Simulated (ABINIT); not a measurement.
# Quasiparticle gap of PbI2 (P-3m1) in ABINIT

Aim: the G0W0 gap of PbI2 (P-3m1) on PBE, step by step.

Main program and level: ABINIT 10.8.3; PBE and many-body steps on it, plane waves.

## Step 1: The starting structure

It takes space group P-3m1 (No. 164, trigonal). Conventional cell: a = 4.555 Å, b = 4.555 Å, c = 6.977 Å, α = 90.00°, β = 90.00°, γ = 120.00°. Nearest to Pb lie 6 I at 3.21 Å. Nearest to I lie 3 Pb at 3.21 Å. Farther neighbours and most contacts between anions are not listed.

The cell and positions come from the Crystallography Open Database and are kept as given unless a step says otherwise. Spin-orbit coupling is left out unless a step names it.

## Step 2: Ground state

This step: ABINIT 10.8.3; DFT, PBE, plane waves, norm-conserving pseudopotentials.

The ground-state density comes first.

The input, run.abi:

```
acell 3*1.0 Angstrom
rprim 
  4.554999999978 0.000000000005 0.000000000000
  -2.277499999993 3.944745714217 0.000000000000
  0.000000000000 0.000000000000 6.977000000000
ntypat 2
znucl 82 53
natom 3
typat 1 2 2
xred 
  0.000000000000 0.000000000000 0.000000000000
  0.333333333333 0.666666666667 0.265000000000
  0.666666666667 0.333333333333 0.735000000000
pp_dirpath "pseudos"
pseudos "Pb.upf, I.upf"
ecut 34
ngkpt 3 3 4
nshiftk 1
shiftk 0 0 0
kptopt 1
chksymbreak 0
nband 41
occopt 1
tolvrs 1e-08
nstep 60
prtwf 0
optforces 0
optstress 0
indata_prefix "in"
outdata_prefix "out"
tmpdata_prefix "tmp"
```

Started as:

```bash
$ OMP_NUM_THREADS=1 mpirun -n 4 abinit run.abi > log
```

Numbers of over 12 decimals in the logs are rounded to 6 here.

Output:

```text
.Version 10.8.3 of ABINIT. v10.8.2 released Aug 2026.

 Symmetries : space group P-3 m 1 (#164); Bravais hP (primitive hexag.)
================================================================================
 Values of the parameters that define the memory need of the present run
     intxc =       0    ionmov =       0      iscf =       7    lmnmax =       8
     lnmax =       8     mgfft =      72  mpssoang =       4    mqgrid =    3461
     natom =       3  nloc_mem =       1    nspden =       1   nspinor =       1
    nsppol =       1      nsym =      12    n1xccc =    2501    ntypat =       2
    occopt =       1   xclevel =       2
-    mband =          41        mffmem =           1         mkmem =           3
       mpw =        8022          nfft =      165888          nkpt =          10
================================================================================
  Rough estimation (10% accuracy) of disk space for files :
================================================================================

--------------------------------------------------------------------------------
------------- Echo of variables that govern the present computation ------------
--------------------------------------------------------------------------------
 -outvars: echo values of preprocessed input variables --------
            acell      1.8897261259E+00  1.8897261259E+00  1.8897261259E+00 Bohr

      chksymbreak           0
             ecut      3.40000000E+01 Hartree
-          fftalg         312

              ixc     -101130
              kpt      0.00000000E+00  0.00000000E+00  0.00000000E+00
                       3.33333333E-01  0.00000000E+00  0.00000000E+00
                       3.33333333E-01  3.33333333E-01  0.00000000E+00
                       0.00000000E+00  0.00000000E+00  2.50000000E-01
                       3.33333333E-01  0.00000000E+00  2.50000000E-01
                      -3.33333333E-01  0.00000000E+00  2.50000000E-01
                       3.33333333E-01  3.33333333E-01  2.50000000E-01
                       0.00000000E+00  0.00000000E+00  5.00000000E-01
                       3.33333333E-01  0.00000000E+00  5.00000000E-01
                       3.33333333E-01  3.33333333E-01  5.00000000E-01
         kptrlatt        3    0    0      0    3    0      0    0    4
          kptrlen      2.58231075E+01
P           mkmem           3
            natom           3
            nband          41
            ngfft          48      48      72
             nkpt          10
            nstep          60
             nsym          12
           ntypat           2
              occ      2.000000  2.000000  2.000000  2.000000  2.000000  2.000000
                       2.000000  2.000000  2.000000  2.000000  2.000000  2.000000
                       2.000000  2.000000  2.000000  2.000000  2.000000  2.000000
                       2.000000  2.000000  2.000000  2.000000  2.000000  2.000000
                       2.000000  2.000000  2.000000  2.000000  2.000000  2.000000
                       2.000000  2.000000  2.000000  2.000000  2.000000  2.000000
                       0.000000  0.000000  0.000000  0.000000  0.000000
        optforces           0
        optstress           0
            prtwf           0
            rprim      4.5550000000E+00  5.0000000000E-12  0.0000000000E+00
                      -2.2775000000E+00  3.9447457142E+00  0.0000000000E+00
[...]
spgroup         164

           tolvrs      1.00000000E-08

             xred      0.0000000000E+00  0.0000000000E+00  0.0000000000E+00
[...]
znucl       82.00000   53.00000

================================================================================

 chkinp: Checking input parameters for consistency.

================================================================================
== DATASET  1 ==================================================================
-   mpi_nproc: 4, omp_nthreads: 1 (-1 if OMP is not activated)

--- !DatasetInfo
iteration_state: {dtset: 1, }
dimensions: {natom: 3, nkpt: 10, mband: 41, nsppol: 1, nspinor: 1, nspden: 1, mpw: 8022, }
cutoff_energies: {ecut:  34.0, pawecutdg:  -1.0, }
electrons: {nelect:   7.20000000E+01, charge:   0.00000000E+00, occopt:   1.00000000E+00, tsmear:   1.00000000E-02, }

 Real(R)+Recip(G) space primitive vectors, cartesian coordinates (Bohr,Bohr^-1):
 R(1)=  8.6077025  0.0000000  0.0000000  G(1)=  0.1161750  0.0670737  0.0000000
 R(2)= -4.3038513  7.4544890  0.0000000  G(2)=  0.0000000  0.1341474  0.0000000
 R(3)=  0.0000000  0.0000000 13.1846192  G(3)=  0.0000000  0.0000000  0.0758460
 Unit cell volume ucvol=  8.4600459E+02 bohr^3
 Angles (23,13,12)=  9.00000000E+01  9.00000000E+01  1.20000000E+02 degrees

 getcut: wavevector=  0.0000  0.0000  0.0000  ngfft=  48  48  72
         ecut(hartree)=     34.000   => boxcut(ratio)=   2.08046

--- Pseudopotential description ------------------------------------------------
- Pb Generated using ONCVPSP code by D. R. Hamann
- 82.00000  22.00000  220131                  znucl, zion, pspdat
12 -101130 3 -1 1692                          pspcod,pspxc,lmax,lloc,mmax
     nproj     2     2     2     1
  pspatm : epsatm=   27.21822286
         --- l  ekb(1:nproj) -->
[...]
3    9.337611
 pspatm: atomic psp has been read  and splines computed

- I Generated using ONCVPSP code by D. R. Hamann
- 53.00000  25.00000  220131                  znucl, zion, pspdat
12 -101130 3 -1 1188                          pspcod,pspxc,lmax,lloc,mmax
     nproj     2     2     2     2
  pspatm : epsatm=   25.72445091
         --- l  ekb(1:nproj) -->
[...]
pspatm: atomic psp has been read  and splines computed

   5.66403298E+03                                ecore*ucvol(ha*bohr**3)
--------------------------------------------------------------------------------

_setup2: Arith. and geom. avg. npw (full set) are    8005.694    8005.687

================================================================================

--- !BeginCycle
iteration_state: {dtset: 1, }
solver: {iscf: 7, nstep: 60, nline: 4, wfoptalg: 0, }
tolerances: {tolvrs: 1.00E-08, }

     iter   Etot(hartree)      deltaE(h)  residm     vres2
 ETOT  1  -833.17011746263    -8.332E+02 9.715E-01 4.782E+02
 ETOT  2  -834.89802061943    -1.728E+00 4.525E-03 2.300E+01
 ETOT  3  -834.90237222769    -4.352E-03 1.840E-03 3.465E+00
 ETOT  4  -834.90314390228    -7.717E-04 2.371E-04 5.054E-01
 ETOT  5  -834.90319980005    -5.590E-05 1.903E-04 4.996E-02
 ETOT  6  -834.90320131217    -1.512E-06 4.015E-05 8.864E-03
 ETOT  7  -834.90320160464    -2.925E-07 4.655E-05 1.536E-03
 ETOT  8  -834.90320167308    -6.844E-08 9.349E-06 1.570E-04
 ETOT  9  -834.90320168011    -7.034E-09 1.202E-05 1.379E-05
 ETOT 10  -834.90320168059    -4.757E-10 2.304E-06 1.395E-07
 ETOT 11  -834.90320168056     2.740E-11 3.107E-06 2.844E-09

 At SCF step   11       vres2   =  2.84E-09 < tolvrs=  1.00E-08 =>converged.

--- !ResultsGS
iteration_state: {dtset: 1, }
comment   : Summary of ground state results
lattice_vectors:
- [  8.6077025,   0.0000000,   0.0000000, ]
- [ -4.3038513,   7.4544890,   0.0000000, ]
- [  0.0000000,   0.0000000,  13.1846192, ]
lattice_lengths: [   8.60770,    8.60770,   13.18462, ]
lattice_angles: [ 90.000,  90.000, 120.000, ] # degrees, (23, 13, 12)
lattice_volume:   8.4600459E+02
convergence: {deltae:  2.740E-11, res2:  2.844E-09, residm:  3.107E-06, diffor:  0.000E+00, }
etotal    :  -8.34903202E+02
entropy   :   0.00000000E+00
fermie    :   1.45742009E-01
cartesian_stress_tensor: null
pressure_GPa: null
xred      :
- [  0.0000E+00,   0.0000E+00,   0.0000E+00, Pb]
- [  3.3333E-01,   6.6667E-01,   2.6500E-01,  I]
- [  6.6667E-01,   3.3333E-01,   7.3500E-01,  I]
cartesian_forces: null
force_length_stats: {min: null, max: null, mean: null, }

 Integrated electronic density in atomic spheres:
 ------------------------------------------------
 Atom  Sphere_radius  Integrated_density
[...]
2        2.00000         20.72757426
    3        2.00000         20.72757426
================================================================================

 ----iterations are completed or convergence reached----

 Mean square residual over all n,k,spin=   96.952E-10; max=  31.074E-07
 reduced coordinates (array xred) for    3 atoms
       0.000000000000      0.000000000000      0.000000000000
       0.333333333333      0.666666666667      0.265000000000
       0.666666666667      0.333333333333      0.735000000000
 rms dE/dt=  0.0000E+00; max dE/dt=  0.0000E+00; dE/dt below (all hartree)
    1       0.000000000000      0.000000000000      0.000000000000
    2       0.000000000000      0.000000000000      0.000000000000
    3       0.000000000000      0.000000000000      0.000000000000

 cartesian coordinates (angstrom) at end:
    1      0.000000     0.000000     0.000000
    2     -2.67e-12     2.629830     1.848905
    3      2.277500     1.314915     5.128095
 length scales=  1.889726125908  1.889726125908  1.889726125908 bohr
              =  1.000000000000  1.000000000000  1.000000000000 angstroms
 prteigrs : about to open file out_EIG
 Fermi (or HOMO) energy (hartree) =   0.14574   Average Vxc (hartree)=  -0.31566
 Eigenvalues (hartree) for nkpt=  10  k points:
 kpt#   1, nband= 41, wtk=  0.02778, kpt=  0.0000  0.0000  0.0000 (reduced coord)
  -6.29121   -6.29118   -4.96336   -4.33295   -4.33292   -4.33264   -4.33264   -4.33261
  -4.33261   -2.82076   -2.82052   -2.82052   -1.46207   -1.46197   -1.46197   -1.46084
  -1.46084   -1.46049   -1.46049   -1.45981   -1.45926   -1.45926   -0.44671   -0.44671
  -0.44633   -0.44594   -0.44594   -0.30387   -0.27665   -0.10757    0.10345    0.10829
   0.10829    0.11160    0.11160    0.11956    0.23685    0.26997    0.26997    0.38184
   0.42296
 prteigrs : prtvol=0 or 1, do not print more k-points.

--- !EnergyTerms
iteration_state     : {dtset: 1, }
comment             : Components of total free energy in Hartree
kinetic             :  2.68706956003780E+02
hartree             :  3.12403015620969E+02
xc                  : -1.13202460945239E+02
Ewald energy        : -3.64183929011416E+02
psp_core            :  6.69503811814990E+00
local_psp           : -9.46641846907084E+02
non_local_psp       :  1.32002544028048E+00
total_energy        : -8.34903201680558E+02
total_energy_eV     : -2.27188734989358E+04
band_energy         : -1.37958410183035E+02

== END DATASET(S) ==============================================================
================================================================================

 -outvars: echo values of variables after computation  --------
           etotal     -8.3490320168E+02
            nband          41
             nkpt          10
          spgroup         164
 [... the other variables as echoed above ...]

 Calculation completed.
```

Run time: 51 s. Hardware: 4 MPI ranks of Arm Neoverse V1, shared host; peak memory 0.53 GiB.

Numbers from this step:

```yaml
total_energy: -22718.8735 eV
gap: 2.234 eV
k_of_the_valence_top: 0, 0, 0.5
k_of_the_conduction_bottom: 0, 0, 0.5
least_direct_gap: 2.234 eV
```

The gap is direct, at (0.000, 0.000, 0.500).

(Continued in part 2 of 3.)

[Paths, hosts, dates, memory and timing lines, banners, echoed tables and standing remarks are left out of the program output.]

[Logs are printed without paths, hosts, clocks, repeated set-up lines and the standing remarks that a program may print on its own settings, such as how far it seeks lower states.]

[Runs of the session that timed out or met a known fault of the program may be left out.]

[Hosts, paths, dates, database ids (printed as entryN), source tags and the programs' standing remarks are cut or masked in the printed files.]

[G0W0 gaps are taken among the corrected bands and points alone; a level outside them can change the order at an edge.]

[Where the unnamed code stands beside ABINIT at settings called matched, ABINIT's density can come from a denser mesh and the files from another edition; pairs whose starting gaps differed by over 0.03 eV were left out, so agreement reads better than it is.]
